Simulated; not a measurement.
## What SrMoO3 (Pm-3m) distorts into

Which phase does SrMoO3 (Pm-3m) fall into along its unstable mode, and how much energy does it gain?

Method: DFT PBEsol, scalar-relativistic, plane waves, PAW; PAW set soft_1.

Report form: the programs' logs are mostly left out.

**1. Starting point**

It takes space group Pm-3m (No. 221, cubic). The conventional cell has a = 3.951 Å, b = 3.951 Å, c = 3.951 Å, α = 90.00°, β = 90.00°, γ = 90.00°. Sr has 12 O at 2.79 Å nearest. Mo has 6 O at 1.98 Å nearest. O has 2 Mo at 1.98 Å and 4 Sr at 2.79 Å nearest. Farther neighbours and most contacts between anions are not listed.

**2. The dispersion**

The cell comes from relaxations at this level that are not shown. Stability and thermal properties need the whole zone. Linear response on a 4×4×4 q mesh gives force constants as far as a supercell of that size would.

The input, input.yaml:

```yaml
crystal:
  lattice:
    - [3.9505404181, 0.0, 0.0]
    - [0.0, 3.9505404181, 0.0]
    - [0.0, 0.0, 3.9505404181]
  atoms:
    - { symbol: Sr, position: [0.5, 0.5, 0.5] }
    - { symbol: Mo, position: [0.0, 0.0, 0.0] }
    - { symbol: O, position: [0.5, 0.0, 0.0] }
    - { symbol: O, position: [0.0, 0.5, 0.0] }
    - { symbol: O, position: [0.0, 0.0, 0.5] }
kpoints:
  mp_grid: { grid: [12, 12, 12] }
hamiltonian:
  xc: pbesol
  pseudopotentials: { kind: paw, paw: { folder: soft_1 }, xc_functional: pbe }
scf:
  occupations: { method: methfessel_paxton, width: 0.2 }
output:
  eigenvalues: true
phonons:
  method: dfpt
  qmesh: [4, 4, 4]
  temperatures: { t_max: 1000, t_step: 50 }
  qpath:
    path:
      - [[0.0, 0.0, 0.0], [0.0, 0.5, 0.0], [0.5, 0.5, 0.0], [0.0, 0.0, 0.0], [0.5, 0.5, 0.5], [0.0, 0.5, 0.0]]
      - [[0.5, 0.5, 0.5], [0.5, 0.5, 0.0]]
    npoints: 10
```

Command:

```console
$ dft run input.yaml --threads 4 --pin off --max-ram 10240MiB --backend cpu --events-out ev --progress --plain --runs-dir out
```

It took 30 min on 4 threads of Arm Neoverse V2, shared host; peak memory 5.9 GiB.

Numbers from this step:

```
volume per atom                                         : 12.33 Å³
gap on the k-mesh                                       : 0 eV
sum-rule residual before enforcement                    : 2.82e-4 eV/Å²
lowest frequency on the path                            : -21.19 cm⁻¹
point group                                             : m-3m
highest frequency on the path or at a solved wavevector : 714.2 cm⁻¹
highest optical mode at the zone centre (no LO-TO term) : 643.9 cm⁻¹
lowest optical zone-centre mode                         : 104.8 cm⁻¹
lowest mode on the q mesh (acoustic modes at Γ apart)   : -21.16 cm⁻¹
```

Frequencies (cm⁻¹) solved at each irreducible wavevector; negative means imaginary. Frequencies by wavevector, by row:

```tsv
q in reciprocal lattice units	star	mode 1	mode 2	mode 3	mode 4	mode 13	mode 14	mode 15
0 0 0	1	0	0	0	104.8	643.9	643.9	643.9
0 0 0.25	6	62.5	62.5	108.2	108.2	638.2	638.2	687
0 0 -0.5	3	81.7	81.7	120.8	120.8	630.2	630.2	678.5
0 0.25 0.25	12	75.7	82.9	108.4	122.8	632	683.6	686.7
0 0.25 -0.5	12	80.2	90.1	110.9	145.5	623.2	677.9	687.3
0 -0.5 -0.5	3	31.5	78.8	96	96	613.4	689.1	701.4
0.25 0.25 0.25	8	91.5	91.5	100	164.3	681.4	683.6	683.6
0.25 0.25 -0.5	12	89.1	97.7	108	164.5	677.2	680.4	688.2
0.25 -0.5 -0.5	6	-10.7	96.1	103.7	103.7	678.3	691.7	704.3
-0.5 -0.5 -0.5	1	-21.2	-21.2	-21.2	110.5	709.8	709.8	714.2
```

Interpolated from a 4×4×4 q mesh. The phonon branches at the labelled points (cm⁻¹):

```tsv
point	branch 1	branch 2	branch 3	branch 4	branch 12	branch 13	branch 14	branch 15
Γ	0	0	0	105	384	644	644	644
halfway	62	62	108	108	430	638	638	687
X	82	82	121	121	456	630	630	678
halfway	80	90	111	146	444	623	678	687
M	32	79	96	96	416	613	689	701
halfway	76	83	108	123	433	632	684	687
Γ	0	0	0	105	384	644	644	644
halfway	92	92	100	164	431	681	684	684
R	-21	-21	-21	110	405	710	710	714
halfway	89	98	108	164	436	677	680	688
X	82	82	121	121	456	630	630	678
jump to R	-21	-21	-21	110	405	710	710	714
halfway	-11	96	104	104	410	678	692	704
M	32	79	96	96	416	613	689	701
```

Symmetry leaves 10 wavevectors to solve. The lowest mode among them, the acoustic zeros apart, lies at q = (-0.5, -0.5, -0.5) and is imaginary, 21.2i cm⁻¹, so the energy falls along it.

**3. The mode frozen in, largest atomic shift 0 Å**

The mode followed lies at q = (-0.5, -0.5, -0.5) with frequency 21.2i cm⁻¹ and is 3-fold degenerate, the softest among the wavevectors solved. At small amplitude the distorted cell has space group no. 140 by a symmetry search on the positions. The undistorted cell that holds it gives the zero of energy on the same k mesh.

System of this step: SrMoO3. Symmetry: Pm-3m, No. 221, cubic system. Conventional cell: a = 3.951 Å, b = 3.951 Å, c = 3.951 Å, α = 90.00°, β = 90.00°, γ = 90.00°. Nearest to Sr lie 12 O at 2.79 Å. Mo has 6 O at 1.98 Å nearest. Nearest to O lie 2 Mo at 1.98 Å and 4 Sr at 2.79 Å. Farther neighbours and most contacts between anions are not listed.

The input, input.yaml:

```yaml
crystal:
  lattice:
    - [3.9505404181, 3.9505404181, 0.0]
    - [3.9505404181, 0.0, 3.9505404181]
    - [3.9505404181, 0.0, -3.9505404181]
  atoms:
    - { symbol: Sr, position: [0.5, 0.25, 0.75] }
    - { symbol: Sr, position: [0.5, 0.75, 0.25] }
    - { symbol: Mo, position: [0.0, 0.5, 0.5] }
    - { symbol: Mo, position: [0.0, 0.0, 0.0] }
    - { symbol: O, position: [0.0, 0.25, 0.25] }
    - { symbol: O, position: [0.0, 0.75, 0.75] }
    - { symbol: O, position: [0.5, 0.25, 0.25] }
    - { symbol: O, position: [0.5, 0.75, 0.75] }
    - { symbol: O, position: [0.0, 0.25, 0.75] }
    - { symbol: O, position: [0.0, 0.75, 0.25] }
kpoints:
  mp_grid: { grid: [10, 10, 10] }
hamiltonian:
  xc: pbesol
  pseudopotentials: { kind: paw, paw: { folder: soft_1 }, xc_functional: pbe }
scf:
  occupations: { method: methfessel_paxton, width: 0.2 }
output:
  forces: true
  stress: true
  eigenvalues: true
```

The job ended after 5.5 s (4 threads; peak memory 0.58 GiB).

Numbers from this step:

| Quantity | Value |
| --- | --- |
| pressure | -2.85e-4 GPa |
| energy from the undistorted cell | 0 meV/atom |

The run ends at a pressure of 0.00 GPa.

**4. The mode frozen in, largest atomic shift 0.04 Å**

The atoms are moved along the unstable eigenvector, the largest shift by 0.04 Å, with the cell fixed.

input.yaml, the sections that differ from step 3:

```yaml
crystal:
  lattice:
    - [3.9505404181, 3.9505404181, 0.0]
    - [3.9505404181, 0.0, 3.9505404181]
    - [3.9505404181, 0.0, -3.9505404181]
  atoms:
    - { symbol: Sr, position: [0.5, 0.25, 0.75] }
    - { symbol: Sr, position: [0.5, 0.75, 0.25] }
    - { symbol: Mo, position: [0.0, 0.5, 0.5] }
    - { symbol: Mo, position: [0.0, 0.0, 0.0] }
    - { symbol: O, position: [0.0, 0.25, 0.25] }
    - { symbol: O, position: [0.0, 0.75, 0.75] }
    - { symbol: O, position: [0.5, 0.2550625985, 0.2449374015] }
    - { symbol: O, position: [0.5, 0.7449374015, 0.7550625985] }
    - { symbol: O, position: [0.010125197, 0.2449374015, 0.7449374015] }
    - { symbol: O, position: [-0.010125197, 0.7550625985, 0.2550625985] }
# kpoints, hamiltonian, scf, output: as in step 3
```

Wall time 11 s (4 threads); peak memory 0.75 GiB.

Numbers from this step:

* pressure: -0.02345 GPa
* energy from the undistorted cell: -0.009 meV/atom

The energy, extrapolated to zero smearing, is -0.01 meV/atom against the undistorted cell.

The run ends at a pressure of -0.02 GPa, with forces up to 6.7e-4 eV/Å.

**5. Energy along the mode, all amplitudes (two of the runs are shown above)**

An imaginary frequency means negative curvature, so the energy should fall and then rise again as anharmonic terms take over.

This step gave:

- depth at the lowest point sampled: 0.009 meV/atom
- largest atomic shift at that point: 0.04 Å

Energy from the parent against largest atomic shift:

```tsv
largest atomic shift (Å)	energy from the parent (meV/atom)
0.000	0
0.040	-0.009
0.080	-0.004
0.140	0.27
0.220	2.14
0.320	10.1
```

Displacement at unit largest shift by atom:

```tsv
atom	x (Å)	y (Å)	z (Å)	size
Sr1	0.00	0.00	0.00	0.00
Sr2	0.00	0.00	0.00	0.00
Mo3	0.00	0.00	0.00	0.00
Mo4	0.00	0.00	0.00	0.00
O5	0.00	0.00	0.00	0.00
O6	0.00	0.00	0.00	0.00
O7	0.00	0.00	1.00	1.00
O8	0.00	0.00	-1.00	1.00
O9	0.00	1.00	0.00	1.00
O10	0.00	-1.00	0.00	1.00
```

**6. Results**

```yaml
unstable_mode_of_the_parent: q = (-0.5, -0.5, -0.5), 21i cm⁻¹
depth_at_the_lowest_point_sampled: 0.009 meV/atom
largest_atomic_shift_at_that_point: 0.04 Å
```

Freezing this pattern in gains under 0.02 meV/atom on the steps tried, so a well, if there is one, is too shallow to show. Magnetic starts were tried first and their moments did not last, so the runs shown are non-magnetic; if the real compound is magnetic, its cell and modes can differ much. With no gap, or one that is small against the smearing, the frequencies hang on the k mesh and the smearing, most of all near Kohn anomalies. The PAW files were made for PBE and serve the other functionals too. A phonon run warned that its eigensolver left some bands unconverged in a pass. These are harmonic frequencies at zero temperature: anharmonic shifts, linewidths and thermal expansion are left out.

[Logs are printed without paths, hosts, clocks, repeated set-up lines and the standing remarks that a program may print on its own settings, such as how far it seeks lower states.]

[Hosts, paths, dates, database ids (printed as entryN), source tags and the programs' standing remarks are cut or masked in the printed files.]
